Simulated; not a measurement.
**I-4 (COD entry) Al2CdS4, size series (56 atoms): geometry optimisation**

Wanted: the relaxed structure of I-4 (COD entry) Al2CdS4, size series (56 atoms) and its electronic structure.

Program: an electronic-structure code. Level of theory: Kohn-Sham DFT, PBE, PAW (set soft_2), plane waves. Results are calculated unless marked as measured.

## 1. Starting point

The cell holds 56 atoms: 16 Al, 8 Cd and 32 S. Cell: a = 11.128 Å, b = 11.128 Å, c = 10.320 Å, α = 90.0°, β = 90.0°, γ = 90.0°. It derives from Al2CdS4 (I-4, COD entry), repeated 2×2×1. I-4 (COD entry) Al2CdS4 (cell 5.564, 5.564, 10.32, 90, 90, 90), 2 x 2 x 1 conventional cells; every coordinate displaced by a Gaussian of 0.08 Å.

Before any run, some limits are plain. Only the Γ point is sampled, in a cell whose shortest periodic width is 10 Å.

## 2. Single point at the start

The forces at the start show how far the geometry lies from a minimum of this functional.

input.yaml

```yaml
crystal:
  lattice:
    - [11.128, 0.0, 0.0]
    - [0.0, 11.128, 0.0]
    - [0.0, 0.0, 10.32]
  atoms:
    - { symbol: Al, position: [0.00761, 0.25193, 0.2522] }
    - { symbol: Al, position: [0.24717, 0.99757, 0.75244] }
    - { symbol: Al, position: [0.01222, 0.00187, 0.98917] }
    - { symbol: Al, position: [0.24541, 0.24954, 0.48797] }
    - { symbol: Cd, position: [0.2492, 0.25611, 0.99757] }
    - { symbol: Cd, position: [0.99832, 0.99383, 0.50528] }
    - { symbol: S, position: [0.13999, 0.11753, 0.13036] }
    - { symbol: S, position: [0.38062, 0.38684, 0.11847] }
    - { symbol: S, position: [0.12336, 0.387, 0.87084] }
    - { symbol: S, position: [0.36543, 0.12688, 0.86806] }
    - { symbol: S, position: [0.36116, 0.36889, 0.61819] }
    - { symbol: S, position: [0.11665, 0.13245, 0.61033] }
    - { symbol: S, position: [0.37323, 0.1298, 0.37031] }
    - { symbol: S, position: [0.1304, 0.37355, 0.35533] }
    - { symbol: Al, position: [0.99817, 0.75574, 0.25062] }
    - { symbol: Al, position: [0.24261, 0.48746, 0.76014] }
    - { symbol: Al, position: [0.00519, 0.50063, 0.01527] }
    - { symbol: Al, position: [0.25757, 0.766, 0.50015] }
    - { symbol: Cd, position: [0.25418, 0.74919, 0.01163] }
    - { symbol: Cd, position: [0.99843, 0.49635, 0.49964] }
    - { symbol: S, position: [0.13143, 0.61549, 0.12495] }
    - { symbol: S, position: [0.36916, 0.87919, 0.1426] }
    - { symbol: S, position: [0.12607, 0.87157, 0.85859] }
    - { symbol: S, position: [0.37072, 0.62484, 0.87024] }
    - { symbol: S, position: [0.37637, 0.8793, 0.64442] }
    - { symbol: S, position: [0.11905, 0.62501, 0.63932] }
    - { symbol: S, position: [0.36959, 0.62584, 0.37036] }
    - { symbol: S, position: [0.1311, 0.87021, 0.35985] }
    - { symbol: Al, position: [0.49777, 0.24839, 0.25259] }
    - { symbol: Al, position: [0.77072, 0.98138, 0.75659] }
    - { symbol: Al, position: [0.50048, 0.00661, 0.0013] }
    - { symbol: Al, position: [0.76489, 0.24612, 0.48607] }
    - { symbol: Cd, position: [0.75763, 0.2473, 0.00283] }
    - { symbol: Cd, position: [0.49152, 0.00068, 0.48682] }
    - { symbol: S, position: [0.6337, 0.1271, 0.13517] }
    - { symbol: S, position: [0.87313, 0.38354, 0.13112] }
    - { symbol: S, position: [0.62212, 0.36333, 0.87549] }
    - { symbol: S, position: [0.87711, 0.1225, 0.87478] }
    - { symbol: S, position: [0.87033, 0.37165, 0.62821] }
    - { symbol: S, position: [0.62081, 0.13686, 0.62613] }
    - { symbol: S, position: [0.85913, 0.12447, 0.37855] }
    - { symbol: S, position: [0.6357, 0.37819, 0.35424] }
    - { symbol: Al, position: [0.5032, 0.74252, 0.24198] }
    - { symbol: Al, position: [0.75219, 0.49984, 0.74495] }
    - { symbol: Al, position: [0.49494, 0.50373, 0.0011] }
    - { symbol: Al, position: [0.75601, 0.75406, 0.49493] }
    - { symbol: Cd, position: [0.74591, 0.75671, 0.00276] }
    - { symbol: Cd, position: [0.49359, 0.49901, 0.50884] }
    - { symbol: S, position: [0.61097, 0.6163, 0.13113] }
    - { symbol: S, position: [0.8746, 0.8815, 0.13777] }
    - { symbol: S, position: [0.61098, 0.88011, 0.86787] }
    - { symbol: S, position: [0.88121, 0.62352, 0.87103] }
    - { symbol: S, position: [0.88235, 0.85505, 0.62127] }
    - { symbol: S, position: [0.62338, 0.63919, 0.6215] }
    - { symbol: S, position: [0.86624, 0.62215, 0.35747] }
    - { symbol: S, position: [0.62715, 0.87359, 0.37121] }
kpoints:
  mp_grid: { grid: [1, 1, 1] }
hamiltonian:
  xc: pbe
scf:
  occupations: { method: fermi_dirac, width: 0.05 }
output:
  forces: true
  stress: true
  populations: true
  dos:
    method: { smearing: { sigma: 0.08 } }
    de: 0.1
    projected: { site_lists: { Al: [Al], Cd: [Cd], S: [S] } }
  eigenvalues: true
```

Started as:

```
> dft run input.yaml --threads 4 --pin off --max-ram 8192MiB --backend cpu --events-out ev --progress --plain --runs-dir out
```

Numbers of over 12 decimals in the logs are rounded to 6 here.

The log of the run:

```text
Engine: dft, aarch64-unknown-linux-gnu
Pseudopotentials: kind: paw
Pseudopotential: Al, paw, valence charge 3, recommended cutoff 420 eV (normal), Al.paw
Pseudopotential: Cd, paw, valence charge 20, recommended cutoff 420 eV (normal), Cd.paw
Pseudopotential: S, paw, valence charge 6, recommended cutoff 420 eV (normal), S.paw
Functional definition: PBE
  parameter kappa = 0.804
  parameter beta = 0.066725
  exchange = pbe_x(kappa = kappa, mu = beta*pi^2/3)
  correlation = pbe_c(beta = beta)
Crystal: 56 atoms, lattice volume = 1277.950 Å³
Basis set: ecut = 420 eV, 24999 PW (Γ), exchange–correlation on 150×150×144 points (8 copies of the dense FFT grid, shifted against one another)
Bands: 256, of which v1, the nominal top of the filled ones, is band 200 counted from 1 (199 counted from 0)
Symmetry: 1 space group operations
Space group: P1 (ITA 1), of the structure as read, at distance tolerance 1.1e-4 Å
k-points: 1
Non-local potential: Al, projectors of the file, l = 0: 2, l = 1: 2, l = 2: 1
Non-local potential: Cd, projectors of the file, l = 0: 3, l = 1: 2, l = 2: 2, l = 3: 1
Non-local potential: S, projectors of the file, l = 0: 2, l = 1: 2, l = 2: 2
PAW form: soft (Blöchl's): semilocal exchange-correlation on the pseudo side does not see the compensation charge
PAW one-centre angular grid: Al, 110 points (default); XC on 64 Gauss nodes
PAW one-centre angular grid: Cd, 590 points (default); XC on 64 Gauss nodes
PAW one-centre angular grid: S, 110 points (default); XC on 64 Gauss nodes
Initial density: superposition of atomic densities (neutral atoms: chi_scale 0, normalization atom), corrected by the library's trained network
Initial wavefunctions: pseudopotential atomic-orbital guess
Functional: x = pbe(κ = 0.804, μ = 0.219515), c = pbe(β = 0.066725)
SCF iter   1: F=—  HF=-103546.614764 eV  |F-HF|=—  |Δ(HF+E_count)|=         —  Δρ=1.18e-3  dr2=2.37e-2  ethr=1.77e-3  ⟨swp⟩=6.0  Hψ=1015  notcnv=0  defer=25
preconditioner: auto → Resta (q_TF=auto, 2.248 Å⁻¹)  ε∞=4.5  [insulator: Δε(μ)=2.151 eV  Ē_g=10.199 eV  σ=0.050 eV  W_gap=1.00  n_scr=250 (ndim 8)  ℏωp=19.0 eV  f_vac=0.004  D(μ)=0.00/eV (n_scr^D=0)  ε∞_Penn≈4.5]
SCF iter   2: F=—  HF=-103546.630535 eV  |F-HF|=—  |Δ(HF+E_count)|=   1.58e-2  Δρ=5.48e-4  dr2=4.36e-3  ethr=5.92e-6  ⟨swp⟩=2.0  Hψ=463  notcnv=0  defer=31
SCF iter   3: F=—  HF=-103546.632515 eV  |F-HF|=—  |Δ(HF+E_count)|=   1.98e-3  Δρ=2.15e-4  dr2=6.65e-4  ethr=1.09e-6  ⟨swp⟩=2.0  Hψ=302  notcnv=0  defer=31
SCF iter   4: F=—  HF=-103546.633020 eV  |F-HF|=—  |Δ(HF+E_count)|=   5.06e-4  Δρ=6.57e-5  dr2=6.50e-5  ethr=1.66e-7  ⟨swp⟩=2.0  Hψ=343  notcnv=0  defer=31
SCF iter   5: F=—  HF=-103546.632457 eV  |F-HF|=—  |Δ(HF+E_count)|=   5.63e-4  Δρ=2.59e-5  dr2=9.65e-6  ethr=1.62e-8  ⟨swp⟩=2.0  Hψ=398  notcnv=0  defer=31
SCF iter   6: F=—  HF=-103546.632466 eV  |F-HF|=—  |Δ(HF+E_count)|=   9.24e-6  Δρ=7.34e-6  dr2=7.68e-7  ethr=2.41e-9  ⟨swp⟩=2.0  Hψ=398  notcnv=0  defer=31
SCF iter   7: F=-103546.632468 eV  HF=-103546.632468 eV  |F-HF|=1.34e-8  |Δ(HF+E_count)|=   1.25e-6  Δρ=1.78e-6  dr2=6.74e-8  ethr=2.50e-11  ⟨swp⟩=14.0  Hψ=1488  notcnv=0
SCF 1 converged in 7 iterations: F = -103546.632468 eV  dr2 = 6.74e-8
  greatest PAW one-centre occupation: 1.000 electrons in one spin orbital (limit 2), on the Cd atom at site 32 (counted from 0), in its partial waves of l = 0
SCF converged after 7 iterations
Free energy (F): -103546.632468 eV
Harris-Foulkes:  -103546.632468 eV  (|F-HF|=1.34e-8)
Internal energy: -103546.632468 eV  (E = F + TS)
E sigma→0 (E₀):  -103546.632468 eV
Fermi energy:    5.959204 eV
--- Per-component energies (eV) ---
  E_band       = -4539.912256
  E_kinetic    = 7829.464079
  E_local      = -43392.336925  (includes V_loc(G=0)·N_el)
  E_nonlocal   = 1332.519702
  E_hartree    = 19627.655905
  E_xc         = -5159.123546
  E_vxc        = -5036.626879  (∫ρ·V_xc dr)
  E_paw        = -59348.009760  (= ΣΔE_a)
  E_vpaw       = -4528.237652  (= ΣTr[D̂ρ^β])
  E_aug_tail   = 0.000128  (compensation charges beyond the density's cutoff)
  E_ewald      = -24436.802051
  E_smearing   = -0.000000  (= −TS)
  E_closure    = -0.000000  (closes the sum)
  Σ components = -103546.632468   (vs F -103546.632468, Δ=0.00e0)
--- Forces (eV/Å), atoms counted from 1 ---
  atom   1  Al    -0.98130663    -0.80195128    -0.72639604
  atom   2  Al    -0.16592341     1.00887726    -0.48046753
  atom   3  Al    -0.19735453    -0.15271805     0.80531861
  atom   4  Al    -0.14992094     0.07394816     0.17737924
  atom   5  Cd    -0.19029897     0.42074274     0.26182033
  atom   6  Cd    -0.06945577    -0.22888536    -1.29570440
  atom   7  S     -2.38507197    -0.62795149     0.74967471
  atom   8  S      0.64386042    -0.57668719     1.81341554
  atom   9  S     -2.38641969    -0.62431997     0.82672862
  atom  10  S      1.53377725    -1.85624268    -0.65051446
  atom  11  S     -1.43287499    -0.80426050     1.33737236
  atom  12  S      2.38198119     0.89506113     1.77392407
  atom  13  S     -1.54745319     1.80921658    -1.50075540
  atom  14  S      0.74711667    -0.60901287     0.06986408
[...]
atom  55  S     -0.09806155     1.62285836    -0.15426358
  atom  56  S      0.67498464    -1.70309507    -1.07953108
  max |Σ_I F_I| component: 1.47e-5 eV/Å
--- Stress (GPa, compression-positive) ---
        0.227552       0.899503      -0.572014
        0.899509       0.714017       0.562073
       -0.572010       0.562079       1.719158
  P = ⅓ Tr σ = 0.8869 GPa (8.869 kbar)
--- Band table (eV) ---
  k-point 0: bands = ["-96.9407", "-96.7292", "-96.7172", "-96.7048", [... 240 levels ...], "10.6265", "10.6546", "10.7274", "10.7425", "10.8095", "10.8983", "10.9027", "10.9950", "11.0251", "11.1010", "11.1328", "11.1582"]
--- Löwdin populations: 56 sites ---
  site symbol       q [e]
     0     Al      2.4563
     1     Al      2.4357
     2     Al      2.4280
[...]
55      S      6.5371
  spilling = 0.008719 (of n_electrons = 400.000000)
```

The job ended after 11 s (4 threads of Arm Neoverse V1, shared host; peak memory 1.3 GiB; 40 s of CPU time).

The column dr2 measures how far the density is from self-consistency, as an energy; F and HF (Harris–Foulkes) agree once it is small.

Numbers from this run:

- free energy: -103546.6325 eV
- free energy per atom: -1849.0470 eV/atom
- SCF cycles: 7
- pressure: 0.8869 GPa
- r.m.s. force component: 1.165 eV/Å
- longest force: 4.465 eV/Å
- Fermi energy: 5.959 eV
- gap (highest filled to lowest empty level): 2.131 eV
- spilling of the projection: 0.008719

The r.m.s. force component of 1.2 eV/Å and the pressure of 0.89 GPa set the starting point.

Length of the force by element:

| element | coordination | atoms | mean length of the force (eV/Å) | spread | least | most |
| --- | --- | --- | --- | --- | --- | --- |
| Al | all | 16 | 1.60 | 1.01 | 0.244 | 4.47 |
| Cd | all | 8 | 0.992 | 0.433 | 0.531 | 1.88 |
| S | all | 32 | 2.11 | 0.752 | 0.532 | 3.59 |

## 3. Relaxation

With the cell held, the atoms are moved downhill towards a nearby minimum.

input.yaml, the sections that differ from step 2:

```yaml
output:
  forces: true
relax:
  f_tol: 0.05
  max_steps: 200
# crystal, kpoints, hamiltonian, scf: as in step 2
```

The log of the run:

```text
[...]
Crystal: 56 atoms, lattice volume = 1277.950 Å³
Basis set: ecut = 420 eV, 24999 PW (Γ), exchange–correlation on 150×150×144 points (8 copies of the dense FFT grid, shifted against one another)
Bands: 256, of which v1, the nominal top of the filled ones, is band 200 counted from 1 (199 counted from 0)
Symmetry: 1 space group operations
[...]
k-points: 1
[...]
SCF iter   1: F=—  HF=-103546.614764 eV  |F-HF|=—  |Δ(HF+E_count)|=         —  Δρ=1.18e-3  dr2=2.37e-2  ethr=1.77e-3  ⟨swp⟩=6.0  Hψ=1015  notcnv=0  defer=25
[...]
SCF iter   6: F=-103546.632467 eV  HF=-103546.632466 eV  |F-HF|=1.01e-6  |Δ(HF+E_count)|=   9.25e-6  Δρ=7.34e-6  dr2=7.66e-7  ethr=2.41e-9  ⟨swp⟩=1.0  Hψ=658  notcnv=0
SCF 1 converged in 6 iterations: F = -103546.632467 eV  dr2 = 7.66e-7
[...]
relax step   1: F+E_penalty+E_count = -103546.63246732 eV  Δ(F+E_penalty+E_count) = +0.000e0 eV  max|allowed force component| = 3.247e0 eV/Å  Δτ_max = 0.0000 Å  (6 SCF iters, dr2 threshold 6.25e-5 eV, accepted)
[...]
relax step   2: F+E_penalty+E_count = -103553.80230828 eV  Δ(F+E_penalty+E_count) = -7.170e0 eV  max|allowed force component| = 1.191e0 eV/Å  Δτ_max = 0.1954 Å  (6 SCF iters, dr2 threshold 1.00e-4 eV, accepted)
[...]
relax step   3: F+E_penalty+E_count = -103555.61879513 eV  Δ(F+E_penalty+E_count) = -1.816e0 eV  max|allowed force component| = 8.324e-2 eV/Å  Δτ_max = 0.1778 Å  (5 SCF iters, dr2 threshold 8.86e-5 eV, accepted)
[...]
relax step   4: F+E_penalty+E_count = -103555.63982204 eV  Δ(F+E_penalty+E_count) = -2.103e-2 eV  max|allowed force component| = 9.579e-3 eV/Å  Δτ_max = 0.0391 Å  (7 SCF iters, accepted)
SCF converged after 7 iterations
Free energy (F): -103555.639822 eV
[...]
Internal energy: -103555.639822 eV  (E = F + TS)
E sigma→0 (E₀):  -103555.639822 eV
Fermi energy:    5.719670 eV
[...]
--- Forces (eV/Å), atoms counted from 1 ---
  atom   1  Al    -0.00031301    -0.00227641    -0.00277835
  atom   2  Al     0.00327508     0.00042802     0.00052828
  atom   3  Al    -0.00277047    -0.00038805     0.00122774
  atom   4  Al     0.00414260    -0.00020659     0.00075937
  atom   5  Cd    -0.00085510     0.00132039    -0.00237656
  atom   6  Cd     0.00163227     0.00091346     0.00104411
  atom   7  S     -0.00513568    -0.00072707    -0.00182084
  atom   8  S      0.00175452     0.00068243    -0.00783126
  atom   9  S     -0.00249015     0.00057237     0.00476140
  atom  10  S      0.00276182     0.00028316     0.00241594
  atom  11  S     -0.00284930    -0.00185085    -0.00269258
  atom  12  S      0.00240151     0.00063238    -0.00467627
  atom  13  S     -0.00322466    -0.00012875     0.00855929
  atom  14  S     -0.00275130    -0.00058163     0.00510462
[...]
atom  55  S     -0.00220749     0.00174769     0.00957911
  atom  56  S      0.00312072     0.00259481     0.00848205
  max |Σ_I F_I| component: 3.45e-6 eV/Å
--- Relaxed structure (4 steps of the walk, 4 accepted, 0 SCFs on fresh bases) ---
  F+E_penalty+E_count = -103555.63982204 eV   max|allowed force component| = 9.579e-3 eV/Å
  atoms:
    - { symbol: Al, position: [0.000112872, 0.250019, 0.248901] }
    - { symbol: Al, position: [0.249770, 1.000167, 0.748963] }
    - { symbol: Al, position: [0.000115968, 8.887799039586917e-5, 0.998797] }
    - { symbol: Al, position: [0.249942, 0.250011, 0.498844] }
[...]
- { symbol: S, position: [0.632817, 0.861286, 0.364130] }
```

Elapsed: 23 s, on 4 threads; peak memory 1.3 GiB; 88 s of CPU time.

The steps of the relaxation:

| step | energy less that of the first step (eV) | largest force component (eV/Å) |
| --- | --- | --- |
| 1 | 0.0000 | 3.2466 |
| 2 | -7.1698 | 1.1907 |
| 3 | -8.9863 | 0.0832 |
| 4 | -9.0074 | 0.0096 |

The atoms that moved most (Å):

| atom | dx | dy | dz | length |
| --- | --- | --- | --- | --- |
| S12 | 0.245 | 0.008 | 0.239 | 0.342 |
| S7 | -0.319 | -0.006 | 0.032 | 0.321 |
| Al30 | -0.229 | 0.206 | -0.081 | 0.319 |
| S37 | -0.056 | 0.286 | -0.115 | 0.313 |
| S53 | -0.236 | 0.130 | 0.126 | 0.298 |
| S35 | -0.251 | -0.110 | -0.019 | 0.275 |
| S10 | 0.194 | -0.174 | -0.038 | 0.263 |
| S25 | -0.171 | -0.135 | -0.111 | 0.244 |

The relaxation changed the energy by -161 meV/atom, and atoms moved by 0.18 Å r.m.s., 0.34 Å at most.

## 4. Local order after relaxation

Bonds before and after, by the cutoffs listed below:

| pair | bonds before | bonds after | mean before (Å) | mean after (Å) | spread before (Å) | spread after (Å) |
| --- | --- | --- | --- | --- | --- | --- |
| S-Al | 63 | 64 | 2.357 | 2.269 | 0.110 | 0.002 |
| S-Cd | 32 | 32 | 2.424 | 2.551 | 0.078 | 0.000 |

Density 3.06 g/cm³, 22.82 Å³ an atom.

g(r), total and by pair (bins of 0.2 Å):

| r (Å) | total | S-S | S-Al | S-Cd | Al-Al | Al-Cd | Cd-Cd |
| --- | --- | --- | --- | --- | --- | --- | --- |
| 2.20 | 4.01 | 0.00 | 12.30 | 0.00 | 0.00 | 0.00 | 0.00 |
| 2.40 | 0.00 | 0.00 | 0.00 | 0.00 | 0.00 | 0.00 | 0.00 |
| 2.60 | 1.56 | 0.00 | 0.00 | 9.60 | 0.00 | 0.00 | 0.00 |
| 2.80 | 0.00 | 0.00 | 0.00 | 0.00 | 0.00 | 0.00 | 0.00 |
| 3.00 | 0.00 | 0.00 | 0.00 | 0.00 | 0.00 | 0.00 | 0.00 |
| 3.20 | 0.00 | 0.00 | 0.00 | 0.00 | 0.00 | 0.00 | 0.00 |
| 3.40 | 0.00 | 0.00 | 0.00 | 0.00 | 0.00 | 0.00 | 0.00 |
| 3.60 | 1.20 | 3.67 | 0.00 | 0.00 | 0.00 | 0.00 | 0.00 |
| 3.80 | 3.28 | 5.58 | 0.00 | 0.00 | 8.90 | 8.90 | 0.00 |
| 4.00 | 1.00 | 0.98 | 0.00 | 0.00 | 0.00 | 8.25 | 0.00 |
| 4.20 | 1.49 | 2.74 | 0.00 | 3.65 | 0.00 | 0.00 | 0.00 |
| 4.40 | 1.64 | 0.00 | 4.91 | 0.20 | 0.00 | 0.00 | 0.00 |
| 4.60 | 1.45 | 0.00 | 1.47 | 5.95 | 0.00 | 0.00 | 0.00 |
| 4.80 | 0.93 | 0.00 | 2.85 | 0.00 | 0.00 | 0.00 | 0.00 |
| 5.00 | 0.00 | 0.00 | 0.00 | 0.00 | 0.00 | 0.00 | 0.00 |
| 5.20 | 0.58 | 1.19 | 0.00 | 0.00 | 0.00 | 2.38 | 0.00 |
| 5.40 | 0.00 | 0.00 | 0.00 | 0.00 | 0.00 | 0.00 | 0.00 |
| 5.60 | 1.17 | 2.04 | 0.00 | 0.00 | 4.09 | 0.00 | 8.20 |
| 5.80 | 1.84 | 0.00 | 2.88 | 5.55 | 0.00 | 0.00 | 0.00 |
| 6.00 | 0.56 | 0.00 | 1.74 | 0.00 | 0.00 | 0.00 | 0.00 |
| 6.20 | 0.27 | 0.00 | 0.82 | 0.00 | 0.00 | 0.00 | 0.00 |
| 6.40 | 2.23 | 4.56 | 0.00 | 0.00 | 6.05 | 0.00 | 12.15 |
| 6.60 | 0.47 | 0.71 | 0.71 | 0.00 | 0.00 | 0.00 | 0.00 |
| 6.80 | 2.47 | 2.71 | 1.34 | 1.39 | 5.60 | 5.60 | 0.00 |
| 7.00 | 0.83 | 0.66 | 1.91 | 0.00 | 0.00 | 0.00 | 0.00 |
| 7.20 | 0.61 | 0.00 | 1.23 | 1.25 | 0.00 | 0.00 | 0.00 |
| 7.40 | 0.76 | 1.15 | 0.00 | 2.35 | 0.00 | 0.00 | 0.00 |
| 7.60 | 0.54 | 0.00 | 0.55 | 0.00 | 0.00 | 4.43 | 0.00 |

Bonds by pair of elements; cutoffs follow the first minimum of g(r), held within bounds set by covalent radii, and pairs that aren't listed don't count as bonded:

| pair A-B | cutoff (Å) | bonds | mean length (Å) | spread (Å) | shortest (Å) | B about A | A about B |
| --- | --- | --- | --- | --- | --- | --- | --- |
| S-Al | 2.68 | 64 | 2.27 | 0.002 | 2.27 | 2 | 4 |
| S-Cd | 2.98 | 32 | 2.55 | 0 | 2.55 | 1 | 4 |

How many atoms have how many bonded neighbours:

| element | mean | 3 | 4 |
| --- | --- | --- | --- |
| Al | 4 | 0 | 16 |
| Cd | 4 | 0 | 8 |
| S | 3 | 32 | 0 |

Bond angles (no mean is given where the spread exceeds 20°):

| angle | count | mean (°) | spread (°) |
| --- | --- | --- | --- |
| S-Al-S | 96 | 110 | 4.3 |
| Al-S-Cd | 64 | 106 | 2.7 |
| S-Cd-S | 48 | 110 | 3.2 |
| Al-S-Al | 32 | 114 | 0 |

Rings of the network by King's shortest-path rule, up to 12 atoms, one path for each pair of neighbours; H, halogens, alkali and alkaline-earth atoms are left out, and the last column divides by all other atoms, bonded or not:

| ring size (atoms) | rings | per network atom |
| --- | --- | --- |
| 6 | 32 | 0.571 |
| 8 | 16 | 0.286 |

By these cutoffs all Al atoms have 4, all Cd atoms have 4 and all S atoms have 3 bonded neighbours. The S-Al-S angle averages 110° with a spread of 4°. Rings of 6 atoms are the most common (67 % of those counted); sizes run from 6 to 8.

(Part 1 of 2 ends here.)

[Logs are printed without paths, hosts, clocks, repeated set-up lines and the standing remarks that a program may print on its own settings, such as how far it seeks lower states.]

[Hosts, paths, dates, database ids (printed as entryN), source tags and the programs' standing remarks are cut or masked in the printed files.]
